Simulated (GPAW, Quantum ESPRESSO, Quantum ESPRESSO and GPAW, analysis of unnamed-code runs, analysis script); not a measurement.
# Do two programs agree on V_O in Li2O (Fm-3m)? (Quantum ESPRESSO and GPAW)

Aim: the levels of V_O in Li2O (Fm-3m) from two independent programs, on the same model: a cell of 81 host atoms with 1 O taken out. One script applies the same correction to both.

Method: two programs on one cell, in Quantum ESPRESSO and GPAW.

### 1. The structure

The cell holds 80 atoms: 54 Li and 26 O. Cell: a = 9.719 Å, b = 9.719 Å, c = 9.719 Å, α = 60.0°, β = 60.0°, γ = 60.0°. It derives from Li2O (space group Fm-3m). Nearest the centre at fractional (0.667, 0.333, 0.667): Li31 at 1.98 Å, Li44 at 1.98 Å, Li68 at 1.98 Å, Li34 at 1.98 Å, Li62 at 1.98 Å, Li58 at 1.98 Å, Li40 at 1.98 Å, Li71 at 1.98 Å.

Structure file:

```
CELL_PARAMETERS angstrom
0.00000 6.87259 6.87259
6.87259 0.00000 6.87259
6.87259 6.87259 0.00000
ATOMIC_POSITIONS crystal
Li 0.25000 0.25000 0.25000
Li 0.08333 0.08333 0.08333
O 0.00000 0.00000 0.00000
Li 0.25000 0.25000 0.58333
Li 0.08333 0.08333 0.41667
O 0.00000 0.00000 0.33333
Li 0.25000 0.25000 0.91667
Li 0.08333 0.08333 0.75000
O 0.00000 0.00000 0.66667
Li 0.25000 0.58333 0.25000
Li 0.08333 0.41667 0.08333
O 0.00000 0.33333 0.00000
Li 0.25000 0.58333 0.58333
Li 0.08333 0.41667 0.41667
O 0.00000 0.33333 0.33333
Li 0.25000 0.58333 0.91667
Li 0.08333 0.41667 0.75000
O 0.00000 0.33333 0.66667
Li 0.25000 0.91667 0.25000
Li 0.08333 0.75000 0.08333
O 0.00000 0.66667 0.00000
Li 0.25000 0.91667 0.58333
Li 0.08333 0.75000 0.41667
O 0.00000 0.66667 0.33333
Li 0.25000 0.91667 0.91667
Li 0.08333 0.75000 0.75000
O 0.00000 0.66667 0.66667
Li 0.58333 0.25000 0.25000
Li 0.41667 0.08333 0.08333
O 0.33333 0.00000 0.00000
Li 0.58333 0.25000 0.58333
Li 0.41667 0.08333 0.41667
O 0.33333 0.00000 0.33333
Li 0.58333 0.25000 0.91667
Li 0.41667 0.08333 0.75000
O 0.33333 0.00000 0.66667
Li 0.58333 0.58333 0.25000
Li 0.41667 0.41667 0.08333
O 0.33333 0.33333 0.00000
Li 0.58333 0.58333 0.58333
Li 0.41667 0.41667 0.41667
O 0.33333 0.33333 0.33333
Li 0.58333 0.58333 0.91667
Li 0.41667 0.41667 0.75000
O 0.33333 0.33333 0.66667
Li 0.58333 0.91667 0.25000
Li 0.41667 0.75000 0.08333
O 0.33333 0.66667 0.00000
Li 0.58333 0.91667 0.58333
Li 0.41667 0.75000 0.41667
O 0.33333 0.66667 0.33333
Li 0.58333 0.91667 0.91667
Li 0.41667 0.75000 0.75000
O 0.33333 0.66667 0.66667
Li 0.91667 0.25000 0.25000
Li 0.75000 0.08333 0.08333
O 0.66667 0.00000 0.00000
Li 0.91667 0.25000 0.58333
Li 0.75000 0.08333 0.41667
O 0.66667 0.00000 0.33333
Li 0.91667 0.25000 0.91667
Li 0.75000 0.08333 0.75000
O 0.66667 0.00000 0.66667
Li 0.91667 0.58333 0.25000
Li 0.75000 0.41667 0.08333
O 0.66667 0.33333 0.00000
Li 0.91667 0.58333 0.58333
Li 0.75000 0.41667 0.41667
O 0.66667 0.33333 0.33333
Li 0.91667 0.58333 0.91667
Li 0.75000 0.41667 0.75000
Li 0.91667 0.91667 0.25000
Li 0.75000 0.75000 0.08333
O 0.66667 0.66667 0.00000
Li 0.91667 0.91667 0.58333
Li 0.75000 0.75000 0.41667
O 0.66667 0.66667 0.33333
Li 0.91667 0.91667 0.91667
Li 0.75000 0.75000 0.75000
O 0.66667 0.66667 0.66667
```

Screening for the image-charge correction: ε∞ = 2.94, ε0 = 7.43, from a response run on this crystal (DFPT, PBEsol, ph.x of Quantum ESPRESSO) at that run's own cell.

The cell's shortest repeat is 9.7 Å.

### 2. Quantum ESPRESSO: the charge states

Each charge needs its own total energy at its own relaxed structure. The first state starts from small random displacements of the atoms near the defect, and the others from the structure of a charge already relaxed. A uniform background keeps charged cells neutral.

Method: Quantum ESPRESSO plane-wave DFT, PBEsol, GBRV 1.5 PBEsol potentials. One state in full; the table below says how the others differ.

pw.in reads:

```
&CONTROL
  calculation = 'relax'
  prefix = 'pwscf'
  outdir = './tmp'
  pseudo_dir = './pseudo'
  tprnfor = .true.
  disk_io = 'low'
  nstep = 70
  forc_conv_thr = 0.00097
  etot_conv_thr = 0.0001
/
&SYSTEM
  ibrav = 0
  nat = 80
  ntyp = 2
  ecutwfc = 40
  ecutrho = 324
  nbnd = 162
  occupations = 'fixed'
  tot_charge = 2
  nosym = .true.
/
&ELECTRONS
  conv_thr = 8d-08
  electron_maxstep = 100
  mixing_beta = 0.5
/
&IONS
  ion_dynamics = 'bfgs'
/
ATOMIC_SPECIES
Li     6.9400 li_pbesol_v1.4.uspp.F.UPF
O     15.9990 o_pbesol_v1.2.uspp.F.UPF
CELL_PARAMETERS angstrom
   0.0000000000    6.8725859232    6.8725859232
   6.8725859232    0.0000000000    6.8725859232
   6.8725859232    6.8725859232    0.0000000000
ATOMIC_POSITIONS crystal
Li     0.2500000000    0.2500000000    0.2500000000
Li     0.0833333333    0.0833333333    0.0833333333
[... 28 atom lines left out ...]
Li     0.5893661741    0.2487556696    0.5796121861
[... 2 atom lines left out ...]
Li     0.5810057519    0.2558432638    0.9168046563
[... 5 atom lines left out ...]
Li     0.5881003960    0.5809271137    0.5788644352
[... 3 atom lines left out ...]
Li     0.4142344366    0.4124367048    0.7551924134
O      0.3384380463    0.3325282532    0.6674306156
[... 11 atom lines left out ...]
O      0.6685596845    0.0043901409   -0.0054146644
Li     0.9192039250    0.2501746668    0.5866025339
[... 3 atom lines left out ...]
Li     0.7523922715    0.0865020051    0.7439252729
[... 5 atom lines left out ...]
Li     0.7516536179    0.4158003148    0.4212295856
O      0.6658603037    0.3381054233    0.3346400875
[... 1 atom line left out ...]
Li     0.7514533602    0.4208494362    0.7501348092
[... 5 atom lines left out ...]
O      0.6690810720    0.6643118162    0.3378616958
[... 2 atom lines left out ...]
O      0.6665819257    0.6653437701    0.6723795656
K_POINTS crystal
1
0.25 0.25 0.25 1.0
```

pp_potential.in reads:

```
&INPUTPP
  prefix = 'pwscf'
  outdir = './tmp'
  filplot = 'potential.dat'
  plot_num = 11
/
&PLOT
  nfile = 1
  filepp(1) = 'potential.dat'
  iflag = 3
  output_format = 6
  fileout = 'potential.cube'
/
```

On the command line:

```bash
$ OMP_NUM_THREADS=1 mpirun -n 4 pw.x -in pw.in > pw.out
$ OMP_NUM_THREADS=1 mpirun -n 4 pp.x -in pp_potential.in > pp_potential.out
```

Log:

```text
[shortened: banners, details of potentials and solvers, and blank lines are left out]
     one sub-group per band group will be used
     scalapack distributed-memory algorithm (size of sub-group:  2*  2 procs)
     bravais-lattice index     =            0
     lattice parameter (alat)  =      18.3668  a.u.
     unit-cell volume          =    4381.1400 (a.u.)^3
     number of atoms/cell      =           80
     number of atomic types    =            2
     number of electrons       =       316.00
     number of Kohn-Sham states=          162
     kinetic-energy cutoff     =      40.0000  Ry
     charge density cutoff     =     324.0000  Ry
     scf convergence threshold =      8.0E-08
     mixing beta               =       0.5000
     number of iterations used =            8  plain     mixing
     energy convergence thresh.=      1.0E-04
     force convergence thresh. =      9.7E-04
     Exchange-correlation= SLA  PW   PSX  PSC
                           (   1   4  10   8   0   0   0)
[...]
total energy              =   -1621.47229931 Ry
     estimated scf accuracy    <          2.1E-09 Ry
     iteration #  6     ecut=    40.00 Ry     beta= 0.50
[...]
k = 0.1768 0.1768 0.1768 ( 18717 PWs)   bands (ev):
   -39.6412 -39.6229 -39.6186 -39.6148 -39.6026 -39.5976 -39.5949 -39.5791
[...]
highest occupied, lowest unoccupied level (ev):     2.7168    5.4102
!    total energy              =   -1621.47229931 Ry
     estimated scf accuracy    <          1.8E-10 Ry
[...]
convergence has been achieved in   6 iterations
     Forces acting on atoms (cartesian axes, Ry/au):
     atom    1 type  1   force =     0.00009198   -0.00029658    0.00010623
[...]
Total force =     0.003858     Total SCF correction =     0.000022
[...]
bfgs converged in  14 scf cycles and  13 bfgs steps
[...]
End of BFGS Geometry Optimization
     Final energy             =   -1621.4722993115 Ry
[...]
ATOMIC_POSITIONS (crystal)
Li               0.2509970316        0.2488761831        0.2507595746
[...]
JOB DONE.
```

Elapsed: 13 min, on 4 MPI ranks of Arm Neoverse V2, shared host; peak memory 1.8 GiB; 50 min of CPU time.

The runs, on 4 MPI ranks of Arm Neoverse V2, shared host:

```tsv
charge	moment held (μB)	k-points	occupations	outcome	force calls	largest force component (eV/Å)	time
+2	no spin	one point at (¼, ¼, ¼)	fixed	converged	14	0.023	13 min
0	no spin	one point at (¼, ¼, ¼)	fixed	converged	13	0.023	10 min
−1	1	one point at (¼, ¼, ¼)	fixed	converged	12	0.020	20 min
+1	1	one point at (¼, ¼, ¼)	fixed	converged	10	0.019	18 min
```

### 3. GPAW: the charge states

Each charge needs its own total energy at its own relaxed structure. GPAW starts from the structures that Quantum ESPRESSO relaxed in the same cell. A uniform background keeps charged cells neutral.

Method: GPAW plane-wave PAW DFT, PBEsol. One state in full; the table below says how the others differ.

run.py reads:

```python
import numpy as np
from ase.io import read, write
from ase.parallel import parprint, world
from gpaw import GPAW, PW
from gpaw import setup_paths
from ase.optimize import BFGS

setup_paths.insert(0, '.')
atoms = read('POSCAR')
calc = GPAW(mode=PW(550),
            xc='PBEsol',
            kpts=[[0.25, 0.25, 0.25]],
            charge=2,
            occupations={'name': 'fermi-dirac', 'width': 0.001},
            nbands=112,
            convergence={'density': 1e-05, 'forces': 0.001},
            maxiter=150,
            symmetry='off',
            txt='gpaw.txt')
atoms.calc = calc
opt = BFGS(atoms, trajectory='relax.traj', logfile='-')
done = opt.run(fmax=0.025, steps=80)
parprint('Converged:', done)
energy = atoms.get_potential_energy()
forces = atoms.get_forces()
parprint(f'Energy: {energy:.6f} eV, largest force {np.linalg.norm(forces, axis=1).max():.4f} eV/A')
calc.write('gs.gpw')
write('final.xyz', atoms)
for s in range(calc.get_number_of_spins()):
    parprint('Levels (eV), spin', s, calc.get_eigenvalues(kpt=0, spin=s)[-16:].round(3))
field = calc.get_electrostatic_potential()
if world.rank == 0:
    np.save('potential.npy', field)
field = calc.get_pseudo_density()
if world.rank == 0:
    np.save('density.npy', field)
```

POSCAR reads:

```
Li O  Li O  Li O  Li O  Li O  Li O  Li O  Li O  Li O  Li O  Li O  Li O  Li O  Li O  Li O  Li O  Li O  Li O  Li O  Li O  Li O  Li O  Li O  Li O  Li O  Li O 
 1.0000000000000000
     0.0000000000000000    6.8725859230957198    6.8725859230957198
     6.8725859230957198    0.0000000000000000    6.8725859230957198
     6.8725859230957198    6.8725859230957198    0.0000000000000000
 Li  O   Li  O   Li  O   Li  O   Li  O   Li  O   Li  O   Li  O   Li  O   Li  O   Li  O   Li  O   Li  O   Li  O   Li  O   Li  O   Li  O   Li  O   Li  O   Li  O   Li  O   Li  O   Li  O   Li  O   Li  O   Li  O  
   2   1   2   1   2   1   2   1   2   1   2   1   2   1   2   1   2   1   2   1   2   1   2   1   2   1   2   1   2   1   2   1   2   1   2   1   2   1   2   1   2   1   2   1   2   1   4   1   2   1   2   1
Direct
  0.2509970315657603  0.2488761830859180  0.2507595746296244
  0.0848608429236954  0.0795127805757143  0.0847970480156140
[... 28 atom lines left out ...]
  0.5701912800829890  0.2363024332327471  0.5697158721121273
[... 2 atom lines left out ...]
  0.5700370466551167  0.2372795554072318  0.9564913040030697
[... 5 atom lines left out ...]
  0.5703972963224339  0.6228656792218700  0.5700019761231767
[... 3 atom lines left out ...]
  0.3765830601556661  0.4297970884707344  0.7638703699071614
  0.3356963574649769  0.3330667042186241  0.6667526021238196
[... 8 atom lines left out ...]
  0.3356629386168631  0.6644214202009422  0.6667719593515694
[... 2 atom lines left out ...]
  0.6670666980745048  0.0024302426958520 -0.0023757046208880
  0.9580987969823525  0.2362424080872282  0.5698498165221577
[... 3 atom lines left out ...]
  0.7640313911770578  0.0437511968731221  0.7628271240648947
[... 5 atom lines left out ...]
  0.7642373128209552  0.4299212481957764  0.3767822906585289
  0.6670805716033982  0.3332759346645876  0.3354604817304774
[... 1 atom line left out ...]
  0.7642540806370522  0.4306861416977660  0.7638836232465591
[... 8 atom lines left out ...]
  0.6671041668135785  0.6646753007021390  0.6667849585709681
```

On the command line:

```bash
$ gpaw-setup -f PBEsol Li O
$ OMP_NUM_THREADS=1 mpirun -n 4 gpaw python run.py > stdout
```

Log:

```text
[shortened: banners, details of potentials and solvers, and blank lines are left out]
Input parameters:
  mode=PW(ecut=550.0),
  charge=2,
  convergence={'density': 1e-05, 'forces': 0.001},
  kpts=KPoints(kpts=array([[0.25, 0.25, 0.25]])),
  maxiter=150,
  nbands=112,
  occupations=Occupations(name='fermi-dirac', width=0.001),
  symmetry=Symmetry(point_group=False, time_reversal=False),
  xc=XC(name='PBEsol')
Atoms  # Å, Bohr magnetons
|    | symbol |         x |         y |         z |    initial magnetic moments |
|  0 |     Li |  3.433790 |  3.448365 |  3.435422 | ( 0.0000,  0.0000,  0.0000) |
[...]
Unit cell  # Å
| periodic |        x |        y |        z |  lengths |    angles |
|      yes | 0.000000 | 6.872586 | 6.872586 | 9.719304 | 60.000000 |
|      yes | 6.872586 | 0.000000 | 6.872586 | 9.719304 | 60.000000 |
|      yes | 6.872586 | 6.872586 | 0.000000 | 9.719304 | 60.000000 |
Number of symmetries: 1
[...]
Fermi level: 2.477
[...]
| band index |      eig [eV] | occ [0-2] |
|          0 |       -14.124 |     2.000 |
[...]
Gap: 2.694 eV
[...]
Forces  # eV/Ang
|        x |        y |        z |
|  0.00254 | -0.00772 |  0.00292 |  # Li   0
[...]
SCF iterations
|iter     | |      energy | eigst |  dens |force |
[...]
Converged in 8 steps
[...]
Energy contributions relative to reference atoms: (reference = -63739.077498)
Energy contributions:
  Kinetic:         410.366181
  Coulomb:        -382.891575
  Zero:              3.185896
  External:          0.000000
  Xc:             -423.419860
  Entropy:          -0.000000
[...]
Free energy:    -392.759358
  Extrapolated:   -392.759358
[...]
Fermi level: 2.477
[...]
| band index |      eig [eV] | occ [0-2] |
|          0 |       -14.128 |     2.000 |
[...]
Gap: 2.666 eV
[...]
Forces  # eV/Ang
|        x |        y |        z |
|  0.00157 |  0.00036 |  0.00235 |  # Li   0
[key lines of the parts left out:]
dipole moment: (13.682983, -96.190158, 15.066013)  # |e|*Ang
```

The runs, on 4 MPI ranks of Arm Neoverse V2, shared host:

```tsv
charge	moment held (μB)	k-points	occupations	outcome	force calls	largest force component (eV/Å)
+2	no spin	one point at (¼, ¼, ¼)	0.001 eV wide	converged	3	0.011
0	no spin	one point at (¼, ¼, ¼)	0.001 eV wide	converged	1	0.022
−1	1	one point at (¼, ¼, ¼)	0.001 eV wide	converged	3	0.0097
+1	1	one point at (¼, ¼, ¼)	0.001 eV wide	converged	1	0.017
```

### 4. Corrections

A charged cell interacts with its periodic copies and the background. The energy of a point charge, screened by the host's static dielectric constant, removes the leading part. The potential at far atoms (Gaussian weight of 0.7 Å), less the host's and less the model's, gives a shift, which enters times the charge. Each program has its own host run, band edges and elemental references.

Quantum ESPRESSO, by state, in eV:

```tsv
charge	moment (μB)	energy over the host, electrons at the valence top	point-charge term	shift at far sites	its spread	correction
+2	0	438.406	1.294	-0.210	0.079	0.873
0	0	443.056	0.000	-0.142	0.025	0.000
−1	1	448.259	0.323	-0.055	0.027	0.379
+1	1	440.353	0.323	-0.156	0.044	0.168
```

GPAW, by state, in eV:

```tsv
charge	moment (μB)	energy over the host, electrons at the valence top	point-charge term	shift at far sites	its spread	correction
+2	0	7.142	1.294	-0.183	0.081	0.927
0	0	11.776	0.000	-0.124	0.025	0.000
−1	1	16.980	0.323	-0.037	0.024	0.361
+1	1	9.073	0.323	-0.136	0.045	0.188
```

### 5. Side by side

Gap and levels in eV, each from its own valence top; in brackets without the correction:

```tsv
program	gap	(+2/+1)	(+1/0)	(0/−1)
Quantum ESPRESSO	4.891	1.242 (1.947)	2.535 (2.702)	5.582 (5.203)
GPAW	4.871	1.191 (1.931)	2.516 (2.703)	5.565 (5.204)
```

Formation energies in eV, Fermi level at the valence top, the exchanged atoms taken from or given to their elements:

```tsv
charge	Quantum ESPRESSO	GPAW	difference
+2	2.829	2.838	0.009
+1	4.071	4.029	-0.042
0	6.606	6.545	-0.061
−1	12.188	12.110	-0.078
```

### 6. Results

```yaml
difference_in_the_gap: 0.020 eV
largest_difference_in_a_level: 0.051 eV
largest_difference_in_a_formation_energy: 0.078 eV
```

What this shows: The corrected levels differ by at most 0.051 eV, at (+2/+1), the gaps by 0.020 eV and the formation energies by 0.078 eV. Quantum ESPRESSO gives (+2/+1) at 1.24 and (+1/0) at 2.53 eV above the valence top, in a gap of 4.89 eV (charges −1 to +2 were run). GPAW gives (+2/+1) at 1.19 and (+1/0) at 2.52 eV above the valence top, in a gap of 4.87 eV (charges −1 to +2 were run). From the first structures the second relaxations gained at most 0.001 eV. The remarks that follow take the numbers of Quantum ESPRESSO. Of the steps between neighbouring charges, (0/−1) (5.58 eV) lies outside the gap. Where such a step puts a carrier into a host band, it costs more at these k-points than at the band edge (no band-filling term is applied), and its value means little; where the carrier stays bound, the too small gap or a large relaxation puts the step outside. At charge −1 the highest filled level, taken at these k-points, reaches the height of the host's conduction bottom or passes it, so a bound state there is at best a resonance with the band. The potential shift scatters over the far sites; times the charge that is up to 0.16 eV, a measure of how far the corrections hold. Under Li-rich conditions the lowest formation energy of the charges run is negative for Fermi levels from 0.00 to 1.57 eV. The elemental reference is the O2 molecule, taken at 0 K, with no correction of the binding and no zero-point energy. Core time for the states listed: 4 h with Quantum ESPRESSO, the first from displaced ideal sites and the others chained to it, on shared hosts. Agreement tests the programs, not the model: both share the functional, the cell, the sampling and the correction. Limits: one k-point off the zone centre stands for the whole zone; PBEsol makes the gap too small and tends to spread out bound carriers.

[Logs are printed without paths, hosts, clocks, repeated set-up lines and the standing remarks that a program may print on its own settings, such as how far it seeks lower states.]

[Hosts, paths, dates, database ids (printed as entryN), source tags and the programs' standing remarks are cut or masked in the printed files.]

[Where a table of states has a column of steps, it counts the stored structures, which are thinned; the runs took as many ionic steps or more.]

[For some hosts the program warned that the k-mesh of the response run may be too coarse for force constants and the static dielectric constant; such warnings are not shown here.]

[This study's Quantum ESPRESSO runs used version 7.5.]
